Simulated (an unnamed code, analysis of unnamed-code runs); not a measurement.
# Ge_Se in monolayer GeSe: energy, spin and levels, part 2 of 3

We look for the structure, spin, formation energy and gap states of neutral Ge_Se in monolayer GeSe. Model: a cell of 36 host atoms with 1 Se taken out and 1 Ge put in.

unnamed code; plane-wave PAW DFT, PBEsol; supercells relaxed in a periodic cell with vacuum, the primitive cell and the final single points with the Coulomb interaction cut along the normal.

So far. Step 4 (Band edges against the vacuum level): The band edges were searched for over the zone, on the density of this mesh. The valence top lies 4.34 eV and the conduction bottom 3.49 eV below the vacuum level: a gap of 0.85 eV.

**5. Relaxing the neutral defect**

Level of this step: plane-wave PAW DFT, PBEsol, fully periodic cell with vacuum; relaxation of a defect in a monolayer at fixed charge, a uniform background where charged (unnamed code).

Atoms start from random displacements, so no symmetry is imposed. The relaxation runs in a plain periodic cell, 17 Å high against 32 Å with the cut-off, with 14 Å between the perfect sheet and its image; that is cheaper, but a defect with a dipole feels the field of its images there.

q0.relax/input.yaml reads:

```yaml
crystal:
  lattice:
    - [12.212171, 0.0, 0.0]
    - [0.0, 11.82691321, 0.0]
    - [0.0, 0.0, 17.0]
  atoms:
    - { symbol: Ge, position: [-0.0080035, 0.0, 0.43110058] }
    - { symbol: Ge, position: [0.15866316, 0.16666667, 0.56889942] }
    - { symbol: Se, position: [0.3050035, 0.33333333, 0.57758751] }
    - { symbol: Se, position: [0.13833684, 0.16666667, 0.42241249] }
    - { symbol: Ge, position: [-0.0080035, 0.33333333, 0.43110058] }
    - { symbol: Ge, position: [0.15866316, 0.5, 0.56889942] }
    - { symbol: Se, position: [0.3050035, 0.66666667, 0.57758751] }
    - { symbol: Se, position: [0.13833684, 0.5, 0.42241249] }
    - { symbol: Ge, position: [-0.0080035, 0.66666667, 0.43110058] }
    - { symbol: Ge, position: [0.15866316, 0.83333333, 0.56889942] }
    - { symbol: Se, position: [0.3050035, 1.0, 0.57758751] }
    - { symbol: Se, position: [0.13833684, 0.83333333, 0.42241249] }
    - { symbol: Ge, position: [0.32532983, 0.0, 0.43110058] }
    - { symbol: Ge, position: [0.4919965, 0.16666667, 0.56889942] }
    - { symbol: Se, position: [0.63833684, 0.33333333, 0.57758751] }
    - { symbol: Se, position: [0.47167017, 0.16666667, 0.42241249] }
    - { symbol: Ge, position: [0.32532983, 0.33333333, 0.43110058] }
    - { symbol: Ge, position: [0.4919965, 0.5, 0.56889942] }
    - { symbol: Se, position: [0.63833684, 0.66666667, 0.57758751] }
    - { symbol: Ge, position: [0.47167017, 0.5, 0.42241249] }
    - { symbol: Ge, position: [0.32532983, 0.66666667, 0.43110058] }
    - { symbol: Ge, position: [0.4919965, 0.83333333, 0.56889942] }
    - { symbol: Se, position: [0.63833684, 1.0, 0.57758751] }
    - { symbol: Se, position: [0.47167017, 0.83333333, 0.42241249] }
    - { symbol: Ge, position: [0.65866316, 0.0, 0.43110058] }
    - { symbol: Ge, position: [0.82532983, 0.16666667, 0.56889942] }
    - { symbol: Se, position: [0.97167017, 0.33333333, 0.57758751] }
    - { symbol: Se, position: [0.8050035, 0.16666667, 0.42241249] }
    - { symbol: Ge, position: [0.65866316, 0.33333333, 0.43110058] }
    - { symbol: Ge, position: [0.82532983, 0.5, 0.56889942] }
    - { symbol: Se, position: [0.97167017, 0.66666667, 0.57758751] }
    - { symbol: Se, position: [0.8050035, 0.5, 0.42241249] }
    - { symbol: Ge, position: [0.65866316, 0.66666667, 0.43110058] }
    - { symbol: Ge, position: [0.82532983, 0.83333333, 0.56889942] }
    - { symbol: Se, position: [0.97167017, 1.0, 0.57758751] }
    - { symbol: Se, position: [0.8050035, 0.83333333, 0.42241249] }
basis:
  ecutwfc: 420
  xc_grid: 2
hamiltonian:
  xc: pbesol
kpoints:
  mp_grid: { grid: [1, 1, 1] }
scf:
  occupations: { method: fixed }
  max_iter: 100
output:
  forces: true
relax:
  f_tol: 0.02
  max_steps: 80
  random_displacement: { amplitude: 0.03, seed: 7604 }
```

Started as:

```bash
dft run input.yaml --threads 4 --pin off --max-ram 10362MiB --backend cpu --events-out ev --progress --plain --runs-dir out
```

Numbers of over 12 decimals in the logs are rounded to 6 here.

The log of the run:

```text
[...]
Crystal: 36 atoms, lattice volume = 2455.349 Å³
Basis set: ecut = 420 eV, 48011 PW (Γ), exchange–correlation on 180×160×240 points (8 copies of the dense FFT grid, shifted against one another)
Bands: 323, of which v1, the nominal top of the filled ones, is band 269 counted from 1 (268 counted from 0)
Symmetry: 1 space group operations
k-points: 1
[...]
SCF iter   1: F=—  HF=-173031.854680 eV  |F-HF|=—  |Δ(HF+E_count)|=         —  Δρ=2.65e-3  dr2=4.65e-1  ethr=1.77e-3  ⟨swp⟩=5.0  Hψ=1011  notcnv=0  defer=49
[...]
SCF iter  10: F=-173031.729442 eV  HF=-173031.729441 eV  |F-HF|=7.98e-7  |Δ(HF+E_count)|=   2.32e-6  Δρ=5.59e-6  dr2=1.07e-6  ethr=1.86e-9  ⟨swp⟩=4.0  Hψ=850  notcnv=0
SCF 1 converged in 10 iterations: F = -173031.729442 eV  dr2 = 1.07e-6
[...]
relax step   1: F+E_penalty+E_count = -173031.72944222 eV  Δ(F+E_penalty+E_count) = +0.000e0 eV  max|allowed force component| = 7.417e-1 eV/Å  Δτ_max = 0.0000 Å  (10 SCF iters, dr2 threshold 1.00e-5 eV, accepted)
[...]
relax step   2: F+E_penalty+E_count = -173032.37195852 eV  Δ(F+E_penalty+E_count) = -6.425e-1 eV  max|allowed force component| = 3.216e-1 eV/Å  Δτ_max = 0.1986 Å  (7 SCF iters, dr2 threshold 3.44e-5 eV, accepted)
relax step   3: F+E_penalty+E_count = -173032.47182301 eV  Δ(F+E_penalty+E_count) = -9.986e-2 eV  max|allowed force component| = 1.485e-1 eV/Å  Δτ_max = 0.1510 Å  (7 SCF iters, dr2 threshold 6.46e-6 eV, accepted)
relax step   4: F+E_penalty+E_count = -173032.49865983 eV  Δ(F+E_penalty+E_count) = -2.684e-2 eV  max|allowed force component| = 6.496e-2 eV/Å  Δτ_max = 0.0425 Å  (6 SCF iters, dr2 threshold 4.14e-6 eV, accepted)
relax step   5: F+E_penalty+E_count = -173032.49269246 eV  Δ(F+E_penalty+E_count) = +5.967e-3 eV  max|allowed force component| = 1.448e-1 eV/Å  Δτ_max = 0.0831 Å  (8 SCF iters, dr2 threshold 8.08e-7 eV, rejected (line search))
relax step   6: F+E_penalty+E_count = -173032.51192829 eV  Δ(F+E_penalty+E_count) = -1.327e-2 eV  max|allowed force component| = 2.119e-2 eV/Å  Δτ_max = 0.0403 Å  (9 SCF iters, accepted)
relax step   7: F+E_penalty+E_count = -173032.51320881 eV  Δ(F+E_penalty+E_count) = -1.281e-3 eV  max|allowed force component| = 2.436e-2 eV/Å  Δτ_max = 0.0175 Å  (8 SCF iters, accepted)
[...]
relax step   8: F+E_penalty+E_count = -173032.51380038 eV  Δ(F+E_penalty+E_count) = -5.916e-4 eV  max|allowed force component| = 8.325e-3 eV/Å  Δτ_max = 0.0089 Å  (6 SCF iters, accepted)
SCF converged after 6 iterations
Free energy (F): -173032.513800 eV
[...]
Internal energy: -173032.513800 eV  (E = F + TS)
E sigma→0 (E₀):  -173032.513800 eV
Fermi energy:    -0.065371 eV
[...]
--- Forces (eV/Å), atoms counted from 1 ---
  atom   1  Ge     0.00282154     0.00032263    -0.00364856
  atom   2  Ge     0.00021907     0.00119966     0.00347221
  atom   3  Se     0.00056596    -0.00366892     0.00098310
  atom   4  Se     0.00154224    -0.00234703    -0.00055073
  atom   5  Ge    -0.00832406    -0.00158248     0.00052111
  atom   6  Ge    -0.00319604    -0.00077672     0.00244569
  atom   7  Se     0.00275127     0.00478021    -0.00072249
  atom   8  Se     0.00286268     0.00200888    -0.00103338
  atom   9  Ge    -0.00757409     0.00090313     0.00050828
  atom  10  Ge    -0.00010969     0.00058992     0.00348548
  atom  11  Se     0.00056359    -0.00154519    -0.00091940
  atom  12  Se     0.00139672     0.00012177    -0.00019070
  atom  13  Ge     0.00496269     0.00028797     0.00051064
  atom  14  Ge    -0.00367438     0.00135275     0.00159372
  atom  15  Se    -0.00213616     0.00341307     0.00636857
  atom  16  Se     0.00159021    -0.00297644    -0.00286655
  atom  17  Ge    -0.00435770     0.00296391    -0.00369079
  atom  18  Ge     0.00709453     0.00226089    -0.00670516
  atom  19  Se    -0.00345196    -0.00509179     0.00446519
  atom  20  Ge    -0.00053375    -0.00122304    -0.00130558
  atom  21  Ge    -0.00442662    -0.00264416     0.00002972
  atom  22  Ge    -0.00394814    -0.00221931     0.00029057
  atom  23  Se     0.00362062     0.00043356     0.00297797
  atom  24  Se     0.00232543     0.00241506    -0.00209966
[...]
atom  29  Ge     0.00562103    -0.00393435    -0.00434491
  atom  30  Ge    -0.00092323     0.00153985    -0.00064694
  atom  31  Se     0.00225208    -0.00237536     0.00151057
  atom  32  Se     0.00226380    -0.00120987     0.00074020
  atom  33  Ge     0.00378497     0.00520440    -0.00160214
  atom  34  Ge    -0.00253809     0.00171256    -0.00308309
  atom  35  Se    -0.00514809    -0.00090033     0.00598800
  atom  36  Se     0.00272598    -0.00319621     0.00103121
  max |Σ_I F_I| component: 3.55e-5 eV/Å
--- Relaxed structure (8 steps of the walk, 7 accepted, 0 SCFs on fresh bases) ---
  F+E_penalty+E_count = -173032.51380038 eV   max|allowed force component| = 8.325e-3 eV/Å
  atoms:
    - { symbol: Ge, position: [-0.004174, 0.000997, 0.427606] }
    - { symbol: Ge, position: [0.160966, 0.172627, 0.569874] }
    - { symbol: Se, position: [0.305146, 0.335017, 0.585638] }
    - { symbol: Se, position: [0.142739, 0.178636, 0.421087] }
    - { symbol: Ge, position: [-0.003679, 0.335836, 0.428574] }
    - { symbol: Ge, position: [0.162252, 0.500201, 0.572379] }
    - { symbol: Se, position: [0.305123, 0.665006, 0.585472] }
    - { symbol: Se, position: [0.138518, 0.500019, 0.423764] }
    - { symbol: Ge, position: [-0.003577, 0.664770, 0.428628] }
    - { symbol: Ge, position: [0.160903, 0.827854, 0.569772] }
    - { symbol: Se, position: [0.301968, 1.000376, 0.582035] }
    - { symbol: Se, position: [0.142427, 0.822146, 0.421044] }
    - { symbol: Ge, position: [0.322577, 0.000265, 0.433722] }
    - { symbol: Ge, position: [0.492951, 0.164864, 0.574300] }
    - { symbol: Se, position: [0.633628, 0.333221, 0.583362] }
    - { symbol: Se, position: [0.468263, 0.168331, 0.424177] }
    - { symbol: Ge, position: [0.339927, 0.337843, 0.436385] }
    - { symbol: Ge, position: [0.500442, 0.500715, 0.554210] }
    - { symbol: Se, position: [0.633935, 0.667684, 0.583290] }
    - { symbol: Ge, position: [0.477677, 0.500690, 0.401155] }
    - { symbol: Ge, position: [0.339287, 0.663163, 0.436024] }
    - { symbol: Ge, position: [0.492841, 0.835795, 0.574236] }
    - { symbol: Se, position: [0.637911, 1.000095, 0.577876] }
    - { symbol: Se, position: [0.468309, 0.832239, 0.424135] }
    - { symbol: Ge, position: [0.667390, 0.000181, 0.427353] }
    - { symbol: Ge, position: [0.824351, 0.166451, 0.562516] }
    - { symbol: Se, position: [0.969024, 0.330187, 0.578451] }
    - { symbol: Se, position: [0.808200, 0.161882, 0.415449] }
    - { symbol: Ge, position: [0.643768, 0.342541, 0.434680] }
    - { symbol: Ge, position: [0.826014, 0.500203, 0.570633] }
    - { symbol: Se, position: [0.969203, 0.670234, 0.578526] }
    - { symbol: Se, position: [0.797339, 0.500581, 0.423110] }
    - { symbol: Ge, position: [0.644853, 0.659149, 0.434594] }
    - { symbol: Ge, position: [0.824642, 0.834048, 0.562459] }
    - { symbol: Se, position: [0.966652, 1.000117, 0.576656] }
    - { symbol: Se, position: [0.807892, 0.837695, 0.415401] }
```

Elapsed: 53 s, on 4 threads of Intel Xeon 6975P-C (Granite Rapids), shared host; peak memory 2.5 GiB.

In the next tables energies count from the displaced start, and moves from the positions in the input.

The steps of the relaxation:

| step | energy less that of the first step (eV) | largest force component (eV/Å) |
| --- | --- | --- |
| 1 | 0.0000 | 0.7417 |
| 2 | -0.6425 | 0.3216 |
| 3 | -0.7424 | 0.1485 |
| 4 | -0.7692 | 0.0650 |
| 5 | -0.7632 | 0.1448 |
| 6 | -0.7825 | 0.0212 |
| 7 | -0.7838 | 0.0244 |
| 8 | -0.7844 | 0.0083 |

Relaxation step 5 was tried and not accepted.

The atoms that moved most (Å, from the sites as typed, ahead of the random displacement, the mean shift of all atoms taken out):

| atom | dx | dy | dz | length |
| --- | --- | --- | --- | --- |
| Ge20 | 0.067 | 0.004 | -0.361 | 0.367 |
| Ge18 | 0.096 | 0.005 | -0.249 | 0.267 |
| Ge29 | -0.189 | 0.105 | 0.062 | 0.224 |
| Ge33 | -0.175 | -0.093 | 0.060 | 0.207 |
| Ge17 | 0.172 | 0.050 | 0.091 | 0.200 |
| Ge21 | 0.164 | -0.045 | 0.084 | 0.190 |
| Se4 | 0.047 | 0.138 | -0.022 | 0.147 |
| Se12 | 0.043 | -0.136 | -0.023 | 0.145 |

The relaxed structure:

```xyz
36
Lattice="12.2122 0.0000 0.0000 0.0000 11.8269 0.0000 0.0000 0.0000 17.0000" Properties=species:S:1:pos:R:3
Ge   -0.0510    0.0118    7.2693
Ge    1.9657    2.0416    9.6879
Se    3.7265    3.9622    9.9558
Se    1.7431    2.1127    7.1585
Ge   -0.0449    3.9719    7.2858
Ge    1.9815    5.9158    9.7304
Se    3.7262    7.8650    9.9530
Se    1.6916    5.9137    7.2040
Ge   -0.0437    7.8622    7.2867
Ge    1.9650    9.7910    9.6861
Se    3.6877   11.8314    9.8946
Se    1.7393    9.7235    7.1578
Ge    3.9394    0.0031    7.3733
Ge    6.0200    1.9498    9.7631
Se    7.7380    3.9410    9.9172
Se    5.7185    1.9908    7.2110
Ge    4.1513    3.9956    7.4186
Ge    6.1115    5.9219    9.4216
Se    7.7417    7.8966    9.9159
Ge    5.8335    5.9216    6.8196
Ge    4.1434    7.8432    7.4124
Ge    6.0187    9.8849    9.7620
Se    7.7903   11.8280    9.8239
Se    5.7191    9.8428    7.2103
Ge    8.1503    0.0021    7.2650
Ge   10.0671    1.9686    9.5628
Se   11.8339    3.9051    9.8337
Se    9.8699    1.9146    7.0626
Ge    7.8618    4.0512    7.3896
Ge   10.0874    5.9159    9.7008
Se   11.8361    7.9268    9.8349
Se    9.7372    5.9203    7.1929
Ge    7.8751    7.7957    7.3881
Ge   10.0707    9.8642    9.5618
Se   11.8049   11.8283    9.8031
Se    9.8661    9.9073    7.0618
```

Neighbours of the ideal centre at the end:

| atom | distance (Å) |
| --- | --- |
| Ge20 | 0.369 |
| Ge18 | 2.268 |
| Ge17 | 2.515 |
| Ge21 | 2.528 |
| Ge29 | 2.816 |
| Ge33 | 2.839 |
| Se15 | 3.910 |
| Se19 | 3.917 |
| Se16 | 3.923 |
| Se24 | 3.930 |
| Se7 | 3.953 |
| Se3 | 3.955 |

With the common shift of the atoms taken out, the largest displacement is 0.37 Å, and the sheet with its defect is 0.50 Å thicker than the perfect one.

(Continued in part 3 of 3.)

[Logs are printed without paths, hosts, clocks, repeated set-up lines and the standing remarks that a program may print on its own settings, such as how far it seeks lower states.]

[Hosts, paths, dates, database ids (printed as entryN), source tags and the programs' standing remarks are cut or masked in the printed files.]

[Maps of the electrostatic potential energy from the unnamed code leave out the sawtooth potential of an applied field or a dipole correction, so their vacuum need not be flat.]
